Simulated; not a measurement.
**Charge state −1 of Te_O in SrO (Fm-3m)**

Wanted: the geometry of Te_O at charge −1 in SrO (Fm-3m), and the states that it brings. We take a cell of 54 host atoms with 1 O taken out and 1 Te put in.

Program: an electronic-structure code. Level of theory: plane-wave PAW DFT, r2SCAN; relaxation and single points of a defect supercell at fixed charge in a uniform background. Results are calculated unless marked as measured.

## (1) The structure

The cell holds 54 atoms: 27 Sr, 26 O and 1 Te. Its edges and angles: a = 10.947 Å, b = 10.947 Å, c = 10.947 Å, α = 60.0°, β = 60.0°, γ = 60.0°. It derives from SrO (space group Fm-3m). Nearest the centre at fractional (0.667, 0.667, 0.333): Te52 at 0.00 Å, Sr27 at 2.58 Å, Sr33 at 2.58 Å, Sr31 at 2.58 Å, Sr43 at 2.58 Å, Sr45 at 2.58 Å, Sr49 at 2.58 Å, O46 at 3.65 Å. The cell carries charge −1.

Coordinates:

```xyz
54
Lattice="0.0000 7.7404 7.7404 7.7404 0.0000 7.7404 7.7404 7.7404 0.0000" Properties=species:S:1:pos:R:3 pbc="T T T"
Sr    2.5801    2.5801    2.5801
O     0.0000    0.0000    0.0000
Sr    5.1603    5.1603    2.5801
O     2.5801    2.5801    0.0000
Sr    7.7404    7.7404    2.5801
O     5.1603    5.1603    0.0000
Sr    5.1603    2.5801    5.1603
O     2.5801    0.0000    2.5801
Sr    7.7404    5.1603    5.1603
O     5.1603    2.5801    2.5801
Sr   10.3205    7.7404    5.1603
O     7.7404    5.1603    2.5801
Sr    7.7404    2.5801    7.7404
O     5.1603    0.0000    5.1603
Sr   10.3205    5.1603    7.7404
O     7.7404    2.5801    5.1603
Sr   12.9007    7.7404    7.7404
O    10.3205    5.1603    5.1603
Sr    2.5801    5.1603    5.1603
O     0.0000    2.5801    2.5801
Sr    5.1603    7.7404    5.1603
O     2.5801    5.1603    2.5801
Sr    7.7404   10.3205    5.1603
O     5.1603    7.7404    2.5801
Sr    5.1603    5.1603    7.7404
O     2.5801    2.5801    5.1603
Sr    7.7404    7.7404    7.7404
O     5.1603    5.1603    5.1603
Sr   10.3205   10.3205    7.7404
O     7.7404    7.7404    5.1603
Sr    7.7404    5.1603   10.3205
O     5.1603    2.5801    7.7404
Sr   10.3205    7.7404   10.3205
O     7.7404    5.1603    7.7404
Sr   12.9007   10.3205   10.3205
O    10.3205    7.7404    7.7404
Sr    2.5801    7.7404    7.7404
O     0.0000    5.1603    5.1603
Sr    5.1603   10.3205    7.7404
O     2.5801    7.7404    5.1603
Sr    7.7404   12.9007    7.7404
O     5.1603   10.3205    5.1603
Sr    5.1603    7.7404   10.3205
O     2.5801    5.1603    7.7404
Sr    7.7404   10.3205   10.3205
O     5.1603    7.7404    7.7404
Sr   10.3205   12.9007   10.3205
O     7.7404   10.3205    7.7404
Sr    7.7404    7.7404   12.9007
O     5.1603    5.1603   10.3205
Sr   10.3205   10.3205   12.9007
Te    7.7404    7.7404   10.3205
Sr   12.9007   12.9007   12.9007
O    10.3205   10.3205   10.3205
```

Screening for the image-charge correction: ε∞ = 3.86, ε0 = 21.43, computed on the host (DFPT, PBEsol, on the r2SCAN cell), and a cell off the functional's own equilibrium shifts the ionic part.

The cell's shortest repeat is 10.9 Å.

The run is spin-polarised, with the moment locked to 1 μB.

## (2) Relaxation, r2SCAN

Each atom starts 0.05 Å or so off its site in a random direction: a symmetric start keeps its symmetry, and would miss off-centre moves and Jahn–Teller distortions. Forces are taken at one point at (¼, ¼, ¼). The cell holds 1 electron more than the neutral one, with a uniform background that keeps it neutral on the whole. The electron count is odd, so at least one spin is unpaired; this run locks the moment at 1 μB.

The input, qm1_M1.relax/input.yaml:

```yaml
crystal:
  lattice:
    - [0.0, 2.58013597, 2.58013597]
    - [2.58013597, 0.0, 2.58013597]
    - [2.58013597, 2.58013597, 0.0]
  atoms:
    - { symbol: Sr, position: [0.5, 0.5, 0.5] }
    - { symbol: O, position: [0.0, 0.0, 0.0] }
  supercell: [3, 3, 3]
  defects: [{ substitution: { at: 51, symbol: Te } }]
total_charge: -1
basis:
  ecutwfc: 500
  xc_grid: 2
hamiltonian:
  xc: r2scan
  pseudopotentials: { kind: paw, paw: { folder: soft_1 } }
kpoints:
  mp_grid: { grid: [1, 1, 1], shift: [0.25, 0.25, 0.25] }
magnetization:
  spin_polarized: true
  initial_magnetization: 1
  spin_locking: { lock_magnetization: hard }
scf:
  occupations: { method: fixed }
  max_iter: 100
output:
  forces: true
  charged_corrections: { epsilon: 3.86, static_epsilon: 21.43 }
relax:
  f_tol: 0.02
  max_steps: 80
  random_displacement: { amplitude: 0.05, seed: 2691 }
checkpoint:
  write: "../qm1_M1.relax.run"
  compress: false
  write_wavefunctions: true
  write_every: 100000
```

Command:

```sh
$ dft run input.yaml --threads 4 --pin off --max-ram 15073MiB --backend cpu --events-out ev --progress --plain --runs-dir out
```

Numbers of over 12 decimals in the logs are rounded to 6 here.

The log of the run:

```text
[... repeated set-up lines and file paths are left out, and long positions are rounded to six places ...]
Warning: This run holds its total moment fixed (magnetization.spin_locking.lock_magnetization: hard) and mixes its density by anderson or broyden (scf.mixing.algorithm, typed or taken by auto). [...]
Engine: dft, aarch64-unknown-linux-gnu
Pseudopotentials: kind: paw
Pseudopotential: Sr, paw, valence charge 10, recommended cutoff 500 eV (meta_gga), soft_1/Sr.paw
Pseudopotential: O, paw, valence charge 6, recommended cutoff 500 eV (meta_gga), soft_1/O.paw
Pseudopotential: Te, paw, valence charge 16, recommended cutoff 500 eV (meta_gga), soft_1/Te.paw
Functional definition: r2SCAN
  parameter k0 = 0.174
  parameter k1 = 0.065
  parameter a1 = 4.9479
  exchange = r2scan_x(k0 = k0, k1 = k1, a1 = a1)
  correlation = r2scan_c
Crystal: 54 atoms, lattice volume = 927.516 Å³
Basis set: ecut = 500 eV, 23505 PW (Γ), exchange–correlation on 160×160×160 points (8 copies of the dense FFT grid, shifted against one another)
Bands: 276, of which v1, the nominal top of the filled ones, is band 222 counted from 1 (221 counted from 0)
Symmetry: 1 space group operations
k-points: 1
Non-local potential: Sr, projectors of the file, l = 0: 3, l = 1: 2, l = 2: 2
Non-local potential: O, projectors of the file, l = 0: 2, l = 1: 2, l = 2: 1
Non-local potential: Te, projectors of the file, l = 0: 2, l = 1: 2, l = 2: 2, l = 3: 1
PAW form: soft (Blöchl's): semilocal exchange-correlation on the pseudo side does not see the compensation charge
PAW frozen core: Sr, regenerated for the run's functional (the file was generated under x = pbe(κ = 0.804, μ = 0.219515), c = pbe(β = 0.066725))
PAW frozen core: O, regenerated for the run's functional (the file was generated under x = pbe(κ = 0.804, μ = 0.219515), c = pbe(β = 0.066725))
PAW frozen core: Te, regenerated for the run's functional (the file was generated under x = pbe(κ = 0.804, μ = 0.219515), c = pbe(β = 0.066725))
PAW one-centre angular grid: Sr, 302 points (default); XC on 160 Gauss nodes
PAW one-centre angular grid: O, 302 points (default); XC on 160 Gauss nodes
PAW one-centre angular grid: Te, 590 points (default); XC on 160 Gauss nodes
Initial density: superposition of atomic densities (chi_scale 0.1, normalization cell, long waves kept (reshape's long-wave potential 0.25 eV rms))
Starting moments: Σ|m| = 1 μB on 54 of 54 sites
Initial wavefunctions: pseudopotential atomic-orbital guess
Functional: x = r2scan, c = r2scan; τ floored in thin density (d = 2e-4 eV/Å³)
SCF iter   1: F=—  HF=-117839.854125 eV  |F-HF|=—  |Δ(HF+E_count)|=         —  Δρ=4.15e-2 (↑4.15e-2 ↓4.08e-2)  dr2=5.95e1  dr2_τ=5.43e-1  dr2_m=2.25e-2  M=1.000 μB ∫|m|=1.030 μB  β_m=1.20  ethr=3.10e-3  ⟨swp⟩=11.0  Hψ=2816  notcnv=0  defer=104
preconditioner: auto → Resta (q_TF=auto, 2.412 Å⁻¹)  ε∞=3.2  [insulator: Δε(μ)=0.042 eV  Ē_g=15.848 eV  n_scr=228 (ndim 8)  ℏωp=23.7 eV  f_vac=0.000  ε∞_Penn≈3.2]
spin=Collinear: Resta preconditioning applied to the charge; magnetization (m = ρ↑ − ρ↓) channel mixes plain (no charge-response kernel on spin).
SCF iter   2: F=—  HF=-117834.386860 eV  |F-HF|=—  |Δ(HF+E_count)|=    5.47e0  Δρ=1.56e-2 (↑1.56e-2 ↓1.56e-2)  dr2=1.16e1  dr2_τ=2.11e-1  dr2_m=1.56e-3  M=1.000 μB ∫|m|=1.136 μB  β_m=1.20  ethr=3.10e-3  ⟨swp⟩=6.0  Hψ=1171  notcnv=0  defer=105  κ⁻¹=1.0e0(r=1)
SCF iter   3: F=—  HF=-117834.522840 eV  |F-HF|=—  |Δ(HF+E_count)|=   1.36e-1  Δρ=9.92e-3 (↑9.87e-3 ↓9.92e-3)  dr2=5.02e0  dr2_τ=3.45e-2  dr2_m=3.83e-4  M=1.000 μB ∫|m|=1.146 μB  β_m=1.20  ethr=2.61e-3  ⟨swp⟩=5.0  Hψ=613  notcnv=0  defer=104  κ⁻¹=3.2e-2(r=2)
SCF iter   4: F=—  HF=-117835.786485 eV  |F-HF|=—  |Δ(HF+E_count)|=    1.26e0  Δρ=3.83e-3 (↑3.83e-3 ↓3.82e-3)  dr2=6.54e-1  dr2_τ=5.10e-3  dr2_m=7.05e-4  M=1.000 μB ∫|m|=1.137 μB  β_m=1.20  ethr=1.13e-3  ⟨swp⟩=6.5  Hψ=1002  notcnv=0  defer=107  κ⁻¹=7.4e-3(r=3)
SCF iter   5: F=—  HF=-117835.874537 eV  |F-HF|=—  |Δ(HF+E_count)|=   8.81e-2  Δρ=2.25e-3 (↑2.25e-3 ↓2.24e-3)  dr2=2.05e-1  dr2_τ=1.92e-3  dr2_m=7.59e-5  M=1.000 μB ∫|m|=1.136 μB  β_m=1.20  ethr=1.48e-4  ⟨swp⟩=5.0  Hψ=993  notcnv=0  defer=105  κ⁻¹=8.7e-4(r=4)
SCF iter   6: F=—  HF=-117835.903108 eV  |F-HF|=—  |Δ(HF+E_count)|=   2.86e-2  Δρ=6.72e-4 (↑6.01e-4 ↓6.72e-4)  dr2=1.43e-2  dr2_τ=2.33e-4  dr2_m=3.20e-4  M=1.000 μB ∫|m|=1.160 μB  β_m=1.20  ethr=4.64e-5  ⟨swp⟩=7.0  Hψ=814  notcnv=0  defer=105  κ⁻¹=1.2e-4(r=5)
SCF iter   7: F=—  HF=-117835.904310 eV  |F-HF|=—  |Δ(HF+E_count)|=   1.20e-3  Δρ=4.51e-4 (↑4.48e-4 ↓4.51e-4)  dr2=6.02e-3  dr2_τ=8.75e-5  dr2_m=1.07e-5  M=1.000 μB ∫|m|=1.154 μB  β_m=1.20  ethr=3.24e-6  ⟨swp⟩=6.0  Hψ=809  notcnv=0  defer=105  κ⁻¹=3.6e-5(r=6)
SCF iter   8: F=—  HF=-117835.908417 eV  |F-HF|=—  |Δ(HF+E_count)|=   4.11e-3  Δρ=1.64e-4 (↑1.63e-4 ↓1.64e-4)  dr2=7.01e-4  dr2_τ=1.92e-5  dr2_m=2.54e-5  M=1.000 μB ∫|m|=1.152 μB  β_m=1.20  ethr=1.36e-6  ⟨swp⟩=5.0  Hψ=899  notcnv=0  defer=105  κ⁻¹=1.1e-5(r=7)
SCF iter   9: F=—  HF=-117835.908868 eV  |F-HF|=—  |Δ(HF+E_count)|=   4.50e-4  Δρ=7.51e-5 (↑7.51e-5 ↓7.30e-5)  dr2=1.59e-4  dr2_τ=2.44e-6  dr2_m=2.31e-6  M=1.000 μB ∫|m|=1.153 μB  β_m=1.20  ethr=1.58e-7  ⟨swp⟩=2.5  Hψ=817  notcnv=0  defer=105  κ⁻¹=2.0e-6(r=8)
SCF iter  10: F=—  HF=-117835.908919 eV  |F-HF|=—  |Δ(HF+E_count)|=   5.11e-5  Δρ=4.84e-5 (↑4.84e-5 ↓4.58e-5)  dr2=7.59e-5  dr2_τ=9.54e-7  dr2_m=6.70e-7  M=1.000 μB ∫|m|=1.152 μB  β_m=1.20  ethr=3.59e-8  ⟨swp⟩=3.5  Hψ=899  notcnv=0  defer=105  κ⁻¹=3.7e-6(r=8)
SCF iter  11: F=—  HF=-117835.908932 eV  |F-HF|=—  |Δ(HF+E_count)|=   1.36e-5  Δρ=2.44e-5 (↑2.42e-5 ↓2.44e-5)  dr2=2.28e-5  dr2_τ=2.54e-7  dr2_m=3.08e-7  M=1.000 μB ∫|m|=1.152 μB  β_m=1.20  ethr=1.71e-8  ⟨swp⟩=3.5  Hψ=821  notcnv=0  defer=105  κ⁻¹=1.9e-6(r=8)
SCF iter  12: F=—  HF=-117835.908939 eV  |F-HF|=—  |Δ(HF+E_count)|=   6.83e-6  Δρ=1.39e-5 (↑1.31e-5 ↓1.39e-5)  dr2=6.65e-6  dr2_τ=7.66e-8  dr2_m=2.17e-7  M=1.000 μB ∫|m|=1.152 μB  β_m=1.20  ethr=2.26e-9  ⟨swp⟩=7.0  Hψ=1912  notcnv=0  κ⁻¹=8.2e-6(r=8)
SCF iter  13: F=-117835.908941 eV  HF=-117835.908941 eV  |F-HF|=2.70e-7  |Δ(HF+E_count)|=   1.27e-6  Δρ=1.04e-5 (↑1.04e-5 ↓9.59e-6)  dr2=2.77e-6  dr2_τ=4.47e-8  dr2_m=4.33e-8  M=1.000 μB ∫|m|=1.152 μB  ethr=1.50e-9  ⟨swp⟩=6.5  Hψ=1780  notcnv=0
SCF 1 converged in 13 iterations: F = -117835.908941 eV  dr2 = 2.77e-6
  greatest PAW one-centre occupation: 0.998 electrons in one spin orbital (limit 2), on the Te atom at site 51 (counted from 0), in its partial waves of l = 2
[...]
SCF iter   5: F=—  HF=-117841.206552 eV  |F-HF|=—  |Δ(HF+E_count)|=   1.75e-3  Δρ=1.73e-5 (↑1.73e-5 ↓1.73e-5)  dr2=8.77e-6  dr2_τ=1.25e-7  dr2_m=1.07e-8  M=1.000 μB ∫|m|=1.156 μB  β_m=1.20  ethr=6.31e-9  ⟨swp⟩=2.0  Hψ=620  notcnv=0  defer=105  κ⁻¹=2.6e-4(r=4)
SCF iter   6: F=—  HF=-117841.206553 eV  |F-HF|=—  |Δ(HF+E_count)|=   7.92e-7  Δρ=4.99e-6 (↑4.42e-6 ↓4.99e-6)  dr2=9.06e-7  dr2_τ=1.27e-8  dr2_m=1.04e-8  M=1.000 μB ∫|m|=1.156 μB  β_m=1.20  ethr=1.98e-9  ⟨swp⟩=2.5  Hψ=739  notcnv=0  defer=105  κ⁻¹=2.9e-5(r=5)
SCF iter   7: F=—  HF=-117841.206553 eV  |F-HF|=—  |Δ(HF+E_count)|=   3.04e-7  Δρ=2.57e-6 (↑2.56e-6 ↓2.57e-6)  dr2=1.41e-7  dr2_τ=2.91e-9  dr2_m=7.38e-9  M=1.000 μB ∫|m|=1.156 μB  β_m=1.20  ethr=2.04e-10  ⟨swp⟩=2.5  Hψ=921  notcnv=0  defer=105  κ⁻¹=1.5e-5(r=6)
SCF iter   8: F=—  HF=-117841.206554 eV  |F-HF|=—  |Δ(HF+E_count)|=   3.22e-8  Δρ=1.82e-6 (↑1.82e-6 ↓1.81e-6)  dr2=7.37e-8  dr2_τ=1.25e-9  dr2_m=5.88e-10  M=1.000 μB ∫|m|=1.156 μB  β_m=1.20  ethr=2.26e-11  ⟨swp⟩=4.5  Hψ=1816  notcnv=0  κ⁻¹=2.0e-6(r=7)
SCF iter   9: F=—  HF=-117841.206554 eV  |F-HF|=—  |Δ(HF+E_count)|=   2.07e-8  Δρ=1.05e-6 (↑1.05e-6 ↓9.47e-7)  dr2=2.01e-8  dr2_τ=3.91e-10  dr2_m=7.18e-10  M=1.000 μB ∫|m|=1.156 μB  β_m=1.20  ethr=1.66e-11  ⟨swp⟩=3.5  Hψ=1410  notcnv=0  κ⁻¹=1.1e-6(r=8)
SCF iter  10: F=-117841.206554 eV  HF=-117841.206554 eV  |F-HF|=4.22e-10  |Δ(HF+E_count)|=  1.60e-10  Δρ=3.30e-7 (↑3.03e-7 ↓3.30e-7)  dr2=2.36e-9  dr2_τ=4.68e-11  dr2_m=7.53e-11  M=1.000 μB ∫|m|=1.156 μB  ethr=4.54e-12  ⟨swp⟩=3.5  Hψ=1327  notcnv=0
SCF 6 converged in 10 iterations: F = -117841.206554 eV  dr2 = 2.36e-9
relax step   6: F+E_penalty+E_count = -117841.20655355 eV  Δ(F+E_penalty+E_count) = -3.385e-3 eV  max|allowed force component| = 1.832e-2 eV/Å  Δτ_max = 0.0083 Å  (10 SCF iters, accepted)
NSCF: frozen V_eff on 1 k-points
the band table was solved once a step of the walk had ended and its energy, with any forces and stress, was formed, with the checks that follow a solve (2937 applications of the Hamiltonian). They found nothing against the state; [...]
iter 1 solved again at ethr=1.00e-12 eV; its pass at ethr=3.10e-3 eV (dr2=2.52e-9 eV) is discarded
SCF iter   1: F=—  HF=-117841.206554 eV  |F-HF|=—  |Δ(HF+E_count)|=         —  Δρ=3.31e-7 (↑3.04e-7 ↓3.31e-7)  dr2=2.41e-9  dr2_τ=4.65e-11  dr2_m=7.47e-11  M=1.000 μB ∫|m|=1.156 μB  β_m=1.20  ethr=1.00e-12  ⟨swp⟩=2.0  Hψ=1968  notcnv=0
SCF iter   2: F=-117841.206554 eV  HF=-117841.206554 eV  |F-HF|=3.93e-10  |Δ(HF+E_count)|=  4.66e-10  Δρ=2.22e-7 (↑2.22e-7 ↓2.20e-7)  dr2=1.28e-9  dr2_τ=2.06e-11  dr2_m=5.07e-12  M=1.000 μB ∫|m|=1.156 μB  ethr=1.00e-12  ⟨swp⟩=2.0  Hψ=939  notcnv=0
SCF 7 converged in 2 iterations: F = -117841.206554 eV  dr2 = 1.28e-9
NSCF: frozen V_eff on 1 k-points
the band table was solved once a step of the walk had ended and its energy, with any forces and stress, was formed, with the checks that follow a solve (1986 applications of the Hamiltonian). They found nothing against the state; [...]
SCF converged after 2 iterations
Stability not checked: this state was not tested for a lower state beside it, because the mixer in use, unlike msr1, does not test its closes by its own steps (another_mixer; see scf.mixing.algorithm and scf.lower_state_search)
Magnetization: 1.0000 μB (222.0000 up, 221.0000 down)
Absolute magnetization: 1.1497 μB (∫|ρ↑−ρ↓|, with the PAW one-centre terms)
Spin contamination: 0.0004 ħ² per cell (⟨S²⟩ above its minimum at these occupations)
Per-site moments (μB) at R_I (Å): [(0.00924211, 1.041693), (-0.00110393, 0.976911), (0.0092404, 1.041356), [... 51 left out ...]
Free energy (F): -117841.206554 eV
Harris-Foulkes:  -117841.206554 eV  (|F-HF|=3.93e-10)
Internal energy: -117841.206554 eV  (E = F + TS)
E sigma→0 (E₀):  -117841.206554 eV
Fermi energy:    11.889068 (↑ 11.889068, ↓ 8.397357) eV
--- Per-component energies (eV) ---
  E_band       = -2020.405884
  E_kinetic    = 11004.119133
  E_local      = -24958.277177  (includes V_loc(G=0)·N_el)
  E_nonlocal   = 7696.992803
  E_hartree    = 7020.780537
  E_xc         = -6488.971825
  E_vxc        = -7477.964024  (∫ρ·V_xc dr)
  E_paw        = -82198.859404  (= ΣΔE_a)
  E_vpaw       = -2753.407797  (= ΣTr[D̂ρ^β])
  E_aug_tail   = 0.007050  (compensation charges beyond the density's cutoff)
  E_vtau       = 426.563257  (kinetic-family band-sum trace: ∫τ·v_τ [+ j·A + Jᵃ·Aᵃ] dr)
  E_ewald      = -29912.509097
  E_core_change = -4.488573  (= ΣΔE_core)
  E_smearing   = -0.000000  (= −TS)
  E_closure    = -0.000000  (closes the sum)
  E_deformation_potential = -18.967989  (in the stress; not in F)
  Σ components = -117841.206554   (vs F -117841.206554, Δ=0.00e0)
--- Forces (eV/Å), atoms counted from 1 ---
  atom   1  Sr    -0.00049953    -0.00211915     0.00399406
  atom   2  O     -0.00309657     0.00714236    -0.00534466
  [... 24 atoms left out ...]
  atom  27  Sr     0.00609556    -0.00148351    -0.01609637
  [... 3 atoms left out ...]
  atom  31  Sr     0.00642577    -0.01612282     0.00336928
  [... 1 atom left out ...]
  atom  33  Sr     0.01494597    -0.00311268    -0.00087552
  [... 2 atoms left out ...]
  atom  36  O     -0.00782771    -0.00030786     0.00795447
  [... 6 atoms left out ...]
  atom  43  Sr    -0.01845591     0.00060169    -0.00418674
  [... 1 atom left out ...]
  atom  45  Sr     0.00126544     0.01600252     0.00064899
  [... 2 atoms left out ...]
  atom  48  O     -0.00388930     0.00076913     0.00062027
  atom  49  Sr     0.00372412    -0.00136246     0.01537088
  [... 2 atoms left out ...]
  atom  52  Te     0.00774844     0.00089223    -0.00911253
  [... 1 atom left out ...]
  atom  54  O      0.00230087     0.00234416    -0.00536611
  max |Σ_I F_I| component: 9.78e-3 eV/Å
--- Charged-cell corrections in eV (Makov–Payne, q = -1.000 e, ε = 21.430) ---
  F (periodic)     = -117841.206554  (uncorrected; the corrections below are reported, never added to it)
  E_corr1          = +0.099502  (monopole, q²α_M/2εL)
  F Makov-Payne    = -117841.107051  (F + E_corr1; no measured alignment; for a localised charge, not one spread in a band: unchecked)
  no potential alignment in this run, which stands beside a crystal: run the host's input off dft write-host-input, and read the two finished runs by dft place-levels (neither reads a slab, a wire or a sheet, whose cell leaves a vacuum)
--- Band table (eV) ---
  k-point 0 ↑: bands = ["-26.5694", "-26.5694", "-26.5171", "-26.5126", [... 268 left out ...] "15.8209", "15.9139", "16.1128", "16.2055"]
  k-point 0 ↓: bands = ["-26.5697", "-26.5697", "-26.5174", "-26.5119", [... 268 left out ...] "15.8547", "15.9393", "16.1540", "16.2427"]
--- Relaxed structure (6 steps of the walk, 6 accepted, 0 SCFs on fresh bases) ---
  F+E_penalty+E_count = -117841.20655355 eV   max|allowed force component| = 1.832e-2 eV/Å
  atoms:
    - { symbol: Sr, position: [0.165452, 0.167110, 0.168609] }
    - { symbol: O, position: [0.005734, 0.005088, -0.005037] }
    [... 24 atoms left out ...]
    - { symbol: Sr, position: [0.479569, 0.481750, 0.520054] }
    [... 3 atoms left out ...]
    - { symbol: Sr, position: [0.481334, 0.853027, 0.146928] }
    [... 1 atom left out ...]
    - { symbol: Sr, position: [0.479940, 0.851877, 0.520762] }
    [... 2 atoms left out ...]
    - { symbol: O, position: [0.327152, 0.666909, 0.672917] }
    [... 6 atoms left out ...]
    - { symbol: Sr, position: [0.852641, 0.480183, 0.148947] }
    [... 1 atom left out ...]
    - { symbol: Sr, position: [0.852901, 0.480535, 0.518802] }
    [... 2 atoms left out ...]
    - { symbol: O, position: [0.666052, 0.327223, 0.673578] }
    - { symbol: Sr, position: [0.851328, 0.853540, 0.147419] }
    [... 2 atoms left out ...]
    - { symbol: Te, position: [0.666098, 0.667061, 0.333837] }
    [... 1 atom left out ...]
    - { symbol: O, position: [0.666919, 0.666846, 0.672536] }
```

The job ended after 5.7 min (4 threads of Arm Neoverse V1, shared host; peak memory 3.9 GiB; 22 min of CPU time).

Relaxation path:

```csv
step,energy less that of the first step (eV),largest force component (eV/Å)
1,0.0000,7.2220
2,-4.0519,2.0972
3,-5.0656,0.8456
4,-5.2837,0.2138
5,-5.2942,0.0691
6,-5.2976,0.0183
```

The atoms that moved most (Å, from the sites as typed, ahead of the random displacement, the mean shift of all atoms taken out):

| atom | dx | dy | dz | length |
| --- | --- | --- | --- | --- |
| Sr33 | 0.298 | 0.005 | -0.010 | 0.299 |
| Sr31 | -0.006 | -0.298 | 0.010 | 0.298 |
| Sr49 | 0.002 | -0.010 | 0.298 | 0.298 |
| Sr27 | 0.008 | -0.003 | -0.297 | 0.298 |
| Sr45 | -0.011 | 0.297 | 0.003 | 0.297 |
| Sr43 | -0.296 | 0.012 | -0.002 | 0.297 |
| O24 | 0.087 | -0.005 | 0.006 | 0.087 |
| O30 | -0.006 | 0.007 | -0.086 | 0.087 |

The largest force component ends at 0.0183 eV/Å, within the tolerance of 0.02 eV/Å. The energy fell by 5.30 eV, counted from the randomly displaced start.

Neighbours of Te52 at the end:

| atom | distance (Å) |
| --- | --- |
| Sr31 | 2.877 |
| Sr49 | 2.877 |
| Sr33 | 2.877 |
| Sr43 | 2.878 |
| Sr45 | 2.878 |
| Sr27 | 2.878 |
| O38 | 3.708 |
| O10 | 3.710 |
| O54 | 3.711 |
| O36 | 3.711 |
| O40 | 3.712 |
| O50 | 3.712 |
| O34 | 3.712 |
| O16 | 3.714 |
| O46 | 3.714 |
| O14 | 3.718 |

[end of part 1 of 2]

[Logs are printed without paths, hosts, clocks, repeated set-up lines and the standing remarks that a program may print on its own settings, such as how far it seeks lower states.]

[Hosts, paths, dates, database ids (printed as entryN), source tags and the programs' standing remarks are cut or masked in the printed files.]

[A defect's name tells the site on which it was built; relaxed atoms can leave that site.]

[For some hosts the program warned that the k-mesh of the response run may be too coarse for force constants and the static dielectric constant; such warnings are not shown here.]
